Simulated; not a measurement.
Computed results, one entry a study.

**A ladder of settings on liquid ZrO2 at 3073 K (114 atoms)**

The cell holds 114 atoms: 76 O and 38 Zr. Cell: a = 11.827 Å, b = 11.827 Å, c = 11.827 Å, α = 90.0°, β = 90.0°, γ = 90.0°. 114 atoms (76 O, 38 Zr) placed at random at 4.46 g/cm^3, melted at 4500 K for 20 ps at fixed volume with the Morse and Coulomb pair potential with partial charges (Pedone, Malavasi, Menziani, Cormack and Segre, J. Phys. Chem. B 110, 11780 (2006)). Snapshot at the end of a hold of 20 ps at 3073 K and zero pressure.

* method: Kohn-Sham DFT, PBE, PAW (set soft_2), plane waves (and 4 further levels or steps)
* program: unnamed code
* settings of one run: cutoff 420 eV, 1×1×1 k-mesh, Fermi-Dirac occupations, smearing width 0.05 eV, threads 8, repeats 1×1×1
* cost: 8 runs, 4.1 min in all on 8 threads of Intel Xeon 6975P-C (Granite Rapids), shared host (the runs of this entry)
* notes: One k-point samples the zone, so gaps and level spacings can miss the band edges. The highest filled and lowest empty levels differ by 1.49 eV (at Γ alone); a semilocal functional tends to put such gaps too low. In a disordered cell it changes from sample to sample and from frame to frame. Only the Γ point is sampled in the main run, in a cell whose shortest periodic width is 12 Å.
* free energy per atom: -1774.1405 eV/atom
* pressure: -9.597 GPa
* r.m.s. force component: 1.424 eV/Å
* spacing of highest filled and lowest empty level: 1.492 eV
* wall time of the 8 DFT runs: 4.1 min

Tightening the reference moves its forces by 0.096 % with a cutoff of 600 eV and 0.61 % with the k-mesh 2×2×2, within the tolerance. Scf.occupations.width = 0.025 had no effect here: forces stay within 0.002 meV/Å and the energy within 0.002 meV/atom.

[Hosts, paths, dates, database ids (printed as entryN), source tags and the programs' standing remarks are cut or masked in the printed files.]
